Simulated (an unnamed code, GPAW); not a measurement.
# Optical spectrum of SrH2S2 (model structure), level by level

Settings are changed, step by step, from a base run on SrH2S2 (model structure). The structure is a model built here, which may or may not match a known phase. It was built so: All Ca replaced by Sr and O replaced by S in the P-3m1 structure of CaH2O2. The cell is first relaxed with the unnamed code.

Method: DFT, LDA, plane-wave PAW (GPAW data sets), scalar-relativistic, RPA, optical limit, in GPAW 26.7.0.

This is a report of a sequence of runs, with most program output left out.

**1. The starting structure**

Symmetry: P-3m1, No. 164, trigonal system. Conventional cell: a = 4.436 Å, b = 4.436 Å, c = 6.070 Å, α = 90.00°, β = 90.00°, γ = 120.00°. Nearest to Sr lie 6 S at 2.93 Å. Nearest to S lie 1 H at 1.18 Å and 3 Sr at 2.93 Å. H has 1 S at 1.18 Å nearest. All Ca replaced by Sr and O replaced by S in the P-3m1 structure of CaH2O2. Farther neighbours and most contacts between anions are not listed.

**2. Relaxation**

Spectra hang on bond lengths, so the cell is first brought to its minimum.

This step: DFT, LDA, plane-wave PAW, default files, scalar-relativistic, relaxation (unnamed code).

File input.yaml:

```yaml
crystal:
  lattice:
    - [4.4358100021, 0.0, 0.0]
    - [-2.2179050011, 3.8415241482, 0.0]
    - [0.0, 0.0, 6.06973054]
  atoms:
    - { symbol: Sr, position: [0.0, 0.0, 0.0] }
    - { symbol: S, position: [0.6666666667, 0.3333333333, 0.2341] }
    - { symbol: S, position: [0.3333333333, 0.6666666667, 0.7659] }
    - { symbol: H, position: [0.6666666667, 0.3333333333, 0.4285] }
    - { symbol: H, position: [0.3333333333, 0.6666666667, 0.5715] }
kpoints:
  mp_grid: { grid: [6, 6, 4] }
scf:
  occupations: { method: fermi_dirac, width: 0.05 }
hamiltonian:
  xc: lda
output:
  forces: true
  stress: true
relax:
  f_tol: 0.02
  max_steps: 50
  cell: {}
```

The run is started by

```
dft run input.yaml --threads 1 --pin off --max-ram 4096MiB --backend cpu --events-out ev --progress --plain --runs-dir out
```

Wall time 20 s (1 thread of Arm Neoverse V2, shared host); peak memory 0.34 GiB.

Relaxation path:

| step | energy less that of the first step (eV) | largest force component (eV/Å) | pressure (GPa) | volume (Å³) |
| --- | --- | --- | --- | --- |
| 1 | 0.0000 | 6.9005 | 8.48 | 103.43 |
| 2 | -0.8349 | 2.8395 | 3.48 | 102.83 |
| 3 | -1.0440 | 0.8612 | 0.71 | 104.75 |
| 4 | -1.0812 | 0.2493 | 0.10 | 102.27 |
| 5 | -1.0920 | 0.0398 | 0.18 | 100.45 |
| 6 | -1.0922 | 0.0398 | 0.16 | 100.48 |
| 7 | -1.0938 | 0.0255 | 0.06 | 100.28 |
| 8 | -1.0949 | 0.0045 | 0.00 | 99.93 |
| 9 | -1.0951 | 0.0043 | 0.01 | 99.70 |
| 10* | -1.0949 | 0.0047 | -0.01 | 99.70 |

Relaxation steps marked * repeat the geometry before them on a plane-wave basis chosen anew for their cell, so energy and pressure can jump there.

Forces are held to the 12 operations that the run works with; a distortion that breaks them can't arise in this run.

| conventional cell, symmetrised | before | after | change |
| --- | --- | --- | --- |
| a (Å) | 4.436 | 4.522 | +1.9 % |
| b (Å) | 4.436 | 4.522 | +1.9 % |
| c (Å) | 6.070 | 5.631 | -7.2 % |
| volume (Å³/atom) | 20.69 | 19.94 | -3.6 % |

The atoms that moved most (Å, as changes of fractional coordinates times the final cell):

| atom | dx | dy | dz | length |
| --- | --- | --- | --- | --- |
| H4 | 0.000 | 0.000 | 0.300 | 0.300 |
| H5 | 0.000 | 0.000 | -0.300 | 0.300 |
| S3 | 0.000 | 0.000 | -0.034 | 0.034 |
| S2 | 0.000 | 0.000 | 0.034 | 0.034 |

The relaxed structure:

```xyz
5
Lattice="4.5216 0.0000 0.0000 -2.2608 3.9158 0.0000 0.0000 0.0000 5.6309" Properties=species:S:1:pos:R:3 pbc="T T T"
Sr    0.0000    0.0000    0.0000
S     2.2608    1.3053    1.3523
S     0.0000    2.6105    4.2786
H     2.2608    1.3053    2.7124
H     0.0000    2.6105    2.9186
```

The relaxation ends with a largest force component of 0.0047 eV/Å and a pressure of -0.01 GPa.

**3. Ground state**

The self-consistent density comes first; it also tells whether there is a gap, which decides the occupations and the need for a Drude term.

This step: DFT, LDA, plane-wave PAW (GPAW data sets), scalar-relativistic, ground state (GPAW 26.7.0).

File gs.py:

```python
from ase import Atoms
from ase.dft.bandgap import bandgap
from gpaw import GPAW, PW, FermiDirac

atoms = Atoms(['Sr', 'S', 'S', 'H', 'H'],
              cell=[[4.521560322914, 0.000000000029, 0.000000000000],
                    [-2.260780161482, 3.915786104373, 0.000000000000],
                    [0.000000000000, 0.000000000000, 5.630942831600]],
              scaled_positions=[[1.000000000000, 1.000000000000, 0.000000000000],
                                [0.666666666667, 0.333333333333, 0.240158317300],
                                [0.333333333333, 0.666666666667, 0.759841682700],
                                [0.666666666667, 0.333333333333, 0.481692329500],
                                [0.333333333333, 0.666666666667, 0.518307670500]],
              pbc=[True, True, True])
atoms.calc = GPAW(mode=PW(450), xc='LDA', kpts={'size': (6, 6, 4), 'gamma': True},
                  occupations=FermiDirac(0.05), maxiter=150, txt='gs.txt')
print('energy (eV)', atoms.get_potential_energy())
print('Fermi level (eV)', atoms.calc.get_fermi_level())
print('valence electrons', atoms.calc.get_number_of_electrons())
print('gap (eV)', bandgap(atoms.calc, output=None)[0])
print('direct gap (eV)', bandgap(atoms.calc, direct=True, output=None)[0])
atoms.calc.write('gs.gpw')
```

The run is started by

```
OMP_NUM_THREADS=1 python gs.py
```

This step gave:

| Item | Value |
| --- | --- |
| energy | -22.84 eV |
| Fermi energy | 3.085 eV |
| gap on the k-mesh | 2.977 eV |
| direct gap on the mesh | 3.493 eV |
| electrons | 24 |

There is a gap, 2.98 eV on this mesh (points off the mesh can give less), so no carriers' term is needed.

**4. Bands for the response**

The response needs many more empty bands than the density does.

This step: DFT, LDA, plane-wave PAW (GPAW data sets), scalar-relativistic, bands at fixed density (GPAW 26.7.0).

File nscf.py:

```python
from ase.dft.bandgap import bandgap
from gpaw import GPAW, FermiDirac

calc = GPAW('gs.gpw').fixed_density(kpts={'size': (12, 12, 6), 'gamma': True}, nbands=52, convergence={'bands': 46},
                                    occupations=FermiDirac(0.001), txt='nscf.txt')
print('gap (eV)', bandgap(calc, output=None)[0])
print('direct gap (eV)', bandgap(calc, direct=True, output=None)[0])
print('top band over the Fermi level (eV)', min(calc.get_eigenvalues(kpt=k)[45] for k in range(len(calc.get_ibz_k_points()))) - calc.get_fermi_level())
calc.write('full.gpw', mode='all')
```

The run is started by

```
OMP_NUM_THREADS=1 python nscf.py
```

**5. Dielectric function, RPA**

Transitions between filled and empty bands, summed over the zone, give the optical response, so mesh, band count and broadening shape it.

The induced potential is part of this response.

This step: DFT, LDA, plane-wave PAW (GPAW data sets), scalar-relativistic, RPA, optical limit (GPAW 26.7.0).

File df.py:

```python
from gpaw.response.df import DielectricFunction

df = DielectricFunction('full.gpw', frequencies={'type': 'nonlinear', 'domega0': 0.03, 'omega2': 8},
                        ecut=30,
                        eta=0.2,
                        nbands=46,
                        txt='df.txt')
for direction in ['x', 'z']:
    df.get_dielectric_function(xc='RPA', direction=direction, filename=f'df_{direction}.csv')
```

The run is started by

```
OMP_NUM_THREADS=1 python df.py
```

Numbers from this step:

| Property | Result |
| --- | --- |
| electronic dielectric constant ε∞, mean over x, y and z (by symmetry where fewer were run) | 3.525 |
| main peak of Im epsilon, first axis | 4.934 eV |

Values under the direct gap are tails of Lorentzian lines. Im ε against photon energy; read off at these points:

| photon energy (eV) | E ∥ x | E ∥ z |
| --- | --- | --- |
| 0.00 | 0 | 0 |
| 0.50 | 0.0136 | 0.00825 |
| 1.00 | 0.0290 | 0.0172 |
| 1.50 | 0.0484 | 0.0276 |
| 2.00 | 0.0764 | 0.0410 |
| 2.50 | 0.124 | 0.0600 |
| 3.00 | 0.234 | 0.0915 |
| 3.50 | 0.739 | 0.167 |
| 4.00 | 1.96 | 0.423 |
| 4.50 | 3.01 | 0.935 |
| 4.93 | 4.02 | 1.70 |
| 5.00 | 3.98 | 1.80 |
| 5.50 | 3.75 | 2.82 |
| 6.00 | 3.50 | 3.09 |
| 6.50 | 2.67 | 2.71 |
| 7.00 | 2.69 | 3.13 |
| 7.27 | 2.88 | 3.12 |
| 7.50 | 2.71 | 3.28 |
| 8.00 | 2.63 | 3.59 |
| 8.50 | 3.03 | 3.71 |
| 8.89 | 3.23 | 3.89 |
| 9.00 | 3.19 | 4.06 |
| 9.22 | 3.05 | 4.41 |
| 9.50 | 2.67 | 4.16 |
| 10.00 | 2.06 | 3.20 |
| 10.50 | 1.73 | 2.22 |
| 11.00 | 1.51 | 2.13 |
| 11.50 | 1.23 | 1.91 |
| 12.00 | 1.24 | 1.48 |
| 12.50 | 1.17 | 1.42 |
| 13.00 | 1.09 | 1.44 |
| 13.50 | 1.01 | 1.18 |
| 14.00 | 1.05 | 0.941 |
| 14.50 | 1.14 | 0.788 |
| 15.00 | 1.11 | 0.769 |
| 15.50 | 1.04 | 0.856 |
| 16.00 | 0.950 | 0.804 |
| 16.50 | 0.817 | 0.737 |
| 17.00 | 0.675 | 0.652 |
| 17.50 | 0.660 | 0.572 |
| 18.00 | 0.639 | 0.610 |
| 18.50 | 0.661 | 0.622 |
| 19.00 | 0.631 | 0.580 |
| 19.50 | 0.548 | 0.512 |
| 20.00 | 0.498 | 0.484 |
| 20.50 | 0.526 | 0.484 |
| 21.00 | 0.512 | 0.438 |

**6. Tetrahedron sum**

Tetrahedron integration interpolates energies linearly between mesh points.

df.py, as its differences from that of step 5:

```diff
@@ -6,4 +6,5 @@
                         nbands=46,
+                        integrationmode='tetrahedron integration',
                         txt='df.txt')
-for direction in ['x', 'z']:
+for direction in ['x']:
     df.get_dielectric_function(xc='RPA', direction=direction, filename=f'df_{direction}.csv')
```

The run is started by

```
OMP_NUM_THREADS=1 python df.py
```

Numbers from this step:

| Quantity | Value |
| --- | --- |
| electronic dielectric constant ε∞ along x | 3.617 |
| main peak of Im epsilon, first axis | 4.974 eV |

The tetrahedron sum gives smoother curves; where it departs from the point sum, at least one of the two isn't converged on this mesh.

The runs together. The Im ε by photon energy; read off at these points:

| photon energy (eV) | base run | tetrahedron sum |
| --- | --- | --- |
| 0.00 | 0 | 0 |
| 0.50 | 0.0136 | 0.0131 |
| 1.00 | 0.0290 | 0.0278 |
| 1.50 | 0.0484 | 0.0461 |
| 2.00 | 0.0764 | 0.0721 |
| 2.50 | 0.124 | 0.115 |
| 3.00 | 0.234 | 0.204 |
| 3.50 | 0.739 | 0.540 |
| 4.00 | 1.96 | 1.68 |
| 4.50 | 3.01 | 3.09 |
| 4.93 | 4.02 | 4.20 |
| 5.00 | 3.98 | 4.21 |
| 5.50 | 3.75 | 3.91 |
| 6.00 | 3.50 | 3.47 |
| 6.50 | 2.67 | 2.72 |
| 7.00 | 2.69 | 2.67 |
| 7.27 | 2.88 | 2.82 |
| 7.50 | 2.71 | 2.69 |
| 8.00 | 2.63 | 2.64 |
| 8.50 | 3.03 | 3.14 |
| 8.89 | 3.23 | 3.24 |
| 9.00 | 3.19 | 3.20 |
| 9.50 | 2.67 | 2.70 |
| 10.00 | 2.06 | 2.04 |
| 10.50 | 1.73 | 1.74 |
| 11.00 | 1.51 | 1.53 |
| 11.50 | 1.23 | 1.25 |
| 12.00 | 1.24 | 1.24 |
| 12.50 | 1.17 | 1.13 |
| 13.00 | 1.09 | 1.05 |
| 13.50 | 1.01 | 1.02 |
| 14.00 | 1.05 | 1.07 |
| 14.50 | 1.14 | 1.14 |
| 15.00 | 1.11 | 1.09 |
| 15.50 | 1.04 | 1.07 |
| 16.00 | 0.950 | 0.963 |
| 16.50 | 0.817 | 0.825 |
| 17.00 | 0.675 | 0.668 |
| 17.50 | 0.660 | 0.647 |
| 18.00 | 0.639 | 0.639 |
| 18.50 | 0.661 | 0.643 |
| 19.00 | 0.631 | 0.640 |
| 19.50 | 0.548 | 0.564 |
| 20.00 | 0.498 | 0.520 |
| 20.50 | 0.526 | 0.531 |
| 21.00 | 0.512 | 0.518 |

ε∞ along x goes from 3.63 to 3.62 and the main peak goes from 4.93 to 4.97 eV.

**7. A changed input**

In this try the input is made faulty on purpose, to show what that does.

df.py, as its differences from that of step 6:

```diff
@@ -5,4 +5,3 @@
                         eta=0.2,
-                        nbands=46,
-                        integrationmode='tetrahedron integration',
+                        nbands=13,
                         txt='df.txt')
```

The run is started by

```
OMP_NUM_THREADS=1 python df.py
```

The run finished. A setting was moved off its sound value on purpose, so it serves as a test and not as the result.

The fault put into the input: too few bands in the response.

The cure is to go back to the base run's input.

ε∞ along x goes from 3.63 to 1.67 and the main peak stays at 4.93 eV.

The Im ε has structure finer than the step of the table below, so its rows give means over 1 eV, whole bins alone (the curve runs from 0 to 21.2 eV). Peaks (eV: height): sound run 4.9: 4.02, 8.9: 3.23; this run 4.9: 2.86.

The runs together. The Im ε by photon energy; means over each step:

| photon energy (eV) | sound run | this run |
| --- | --- | --- |
| 1 | 0.0296 | 0.0140 |
| 2 | 0.0796 | 0.0407 |
| 3 | 0.292 | 0.185 |
| 4 | 1.96 | 1.35 |
| 5 | 3.73 | 2.27 |
| 6 | 3.39 | 0.592 |
| 7 | 2.69 | 0.128 |
| 8 | 2.72 | 0.125 |
| 9 | 3.07 | 0.0609 |
| 10 | 2.10 | 0.0152 |
| 11 | 1.47 | 0.00900 |
| 12 | 1.21 | 0.00655 |
| 13 | 1.09 | 0.00570 |
| 14 | 1.07 | 0.00947 |
| 15 | 1.10 | 0.0405 |
| 16 | 0.949 | 0.0270 |
| 17 | 0.703 | 0.00871 |
| 18 | 0.646 | 0.0211 |
| 19 | 0.626 | 0.136 |
| 20 | 0.514 | 0.205 |

**8. Fewer bands**

Transitions reach only as high as the empty bands summed, and the bands left out also lower the static response.

df.py, as its differences from that of step 7:

```diff
@@ -5,3 +5,3 @@
                         eta=0.2,
-                        nbands=13,
+                        nbands=23,
                         txt='df.txt')
```

The run is started by

```
OMP_NUM_THREADS=1 python df.py
```

Numbers from this step:

```
electronic dielectric constant ε∞ along x : 3.541
main peak of Im epsilon, first axis       : 4.945 eV
```

The runs together. Im ε against photon energy; read off at these points:

| photon energy (eV) | base run | fewer bands |
| --- | --- | --- |
| 0.0 | 0 | 0 |
| 1.0 | 0.0290 | 0.0289 |
| 2.0 | 0.0764 | 0.0761 |
| 3.0 | 0.234 | 0.233 |
| 4.0 | 1.96 | 1.93 |
| 5.0 | 3.98 | 3.97 |
| 6.0 | 3.50 | 3.50 |
| 7.0 | 2.69 | 2.63 |
| 7.3 | 2.88 | 2.82 |
| 8.0 | 2.63 | - |
| 9.0 | 3.19 | - |
| 10.0 | 2.06 | - |
| 11.0 | 1.51 | - |
| 12.0 | 1.24 | - |
| 13.0 | 1.09 | - |
| 14.0 | 1.05 | - |
| 15.0 | 1.11 | - |
| 16.0 | 0.950 | - |
| 17.0 | 0.675 | - |
| 18.0 | 0.639 | - |
| 19.0 | 0.631 | - |
| 20.0 | 0.498 | - |
| 21.0 | 0.512 | - |

ε∞ along x goes from 3.63 to 3.54 and the main peak goes from 4.93 to 4.94 eV.

**9. ALDA kernel**

The adiabatic LDA kernel adds short-range exchange and correlation to the response; in crystals it binds no excitons.

This step: DFT, LDA, plane-wave PAW (GPAW data sets), scalar-relativistic, linear-response TDDFT with the ALDA kernel, optical limit (GPAW 26.7.0).

File df.py:

```python
from gpaw.response.df import DielectricFunction

df = DielectricFunction('full.gpw', frequencies={'type': 'nonlinear', 'domega0': 0.03, 'omega2': 8},
                        ecut=30,
                        eta=0.2,
                        nbands=46,
                        txt='df.txt')
for direction in ['x']:
    df.get_dielectric_function(xc='ALDA', direction=direction, filename=f'df_{direction}.csv')
```

The run is started by

```
OMP_NUM_THREADS=1 python df.py
```

This step gave:

| Property | Result |
| --- | --- |
| electronic dielectric constant ε∞ along x | 3.779 |
| main peak of Im epsilon, first axis | 4.870 eV |

The Im ε has structure finer than the step of the table below, so its rows give means over 1 eV, whole bins alone (the curve runs from 0 to 21.2 eV). Peaks (eV: height): base run 4.9: 4.02, 8.9: 3.23; ALDA kernel 4.9: 4.32, 8.9: 3.36.

The runs together. The Im ε by photon energy; means over each step:

| photon energy (eV) | base run | ALDA kernel |
| --- | --- | --- |
| 1 | 0.0296 | 0.0318 |
| 2 | 0.0796 | 0.0858 |
| 3 | 0.292 | 0.319 |
| 4 | 1.96 | 2.21 |
| 5 | 3.73 | 3.96 |
| 6 | 3.39 | 3.32 |
| 7 | 2.69 | 2.77 |
| 8 | 2.72 | 2.86 |
| 9 | 3.07 | 3.20 |
| 10 | 2.10 | 2.19 |
| 11 | 1.47 | 1.61 |
| 12 | 1.21 | 1.34 |
| 13 | 1.09 | 1.25 |
| 14 | 1.07 | 1.29 |
| 15 | 1.10 | 1.24 |
| 16 | 0.949 | 0.977 |
| 17 | 0.703 | 0.756 |
| 18 | 0.646 | 0.712 |
| 19 | 0.626 | 0.685 |
| 20 | 0.514 | 0.605 |

ε∞ along x goes from 3.63 to 3.78 and the main peak goes from 4.93 to 4.87 eV.

**10. Runs side by side**

Missteps, static runs and runs along another axis are left out of this table.

The runs compared:

| no. | run | electronic dielectric constant ε∞ along x | main peak of Im epsilon, first axis (eV) |
| --- | --- | --- | --- |
| 1 | dielectric function, RPA | 3.633 | 4.934 |
| 2 | tetrahedron sum | 3.617 | 4.974 |
| 3 | fewer bands | 3.541 | 4.945 |
| 4 | ALDA kernel | 3.779 | 4.870 |

**11. Outcome**

```
electronic dielectric constant ε∞, mean over x, y and z (by symmetry where fewer were run) (RPA) : 3.52
main peak of Im epsilon, first axis                                                              : 4.93 eV
```

In words: ε∞, missteps apart, moves most in “ALDA kernel, E ∥ x” (+4 %) and “fewer bands, E ∥ x” (-3 %). It changes by under 1 % in “tetrahedron sum, E ∥ x”. On the mesh the gap is 2.98 eV and the least direct gap 3.49 eV, so on this mesh the band edges lie at different points. Across the runs of step 10 the electronic dielectric constant ε∞ along x runs from 3.54 (fewer bands) to 3.78 (ALDA kernel). In the base spectrum excitons and phonon-assisted transitions are missing; LDA gaps are as a rule too small, which pulls the onset down and ε∞ up. The sum runs over mesh points, so small or evenly spaced maxima can still be ripples of the mesh. The curves end at 21 eV, about where the summed bands run out.

[Machine, clock and banner lines and Python warnings are left out of the logs.]

[Logs are printed without paths, hosts, clocks, repeated set-up lines and the standing remarks that a program may print on its own settings, such as how far it seeks lower states.]

[Hosts, paths, dates, database ids (printed as entryN), source tags and the programs' standing remarks are cut or masked in the printed files.]
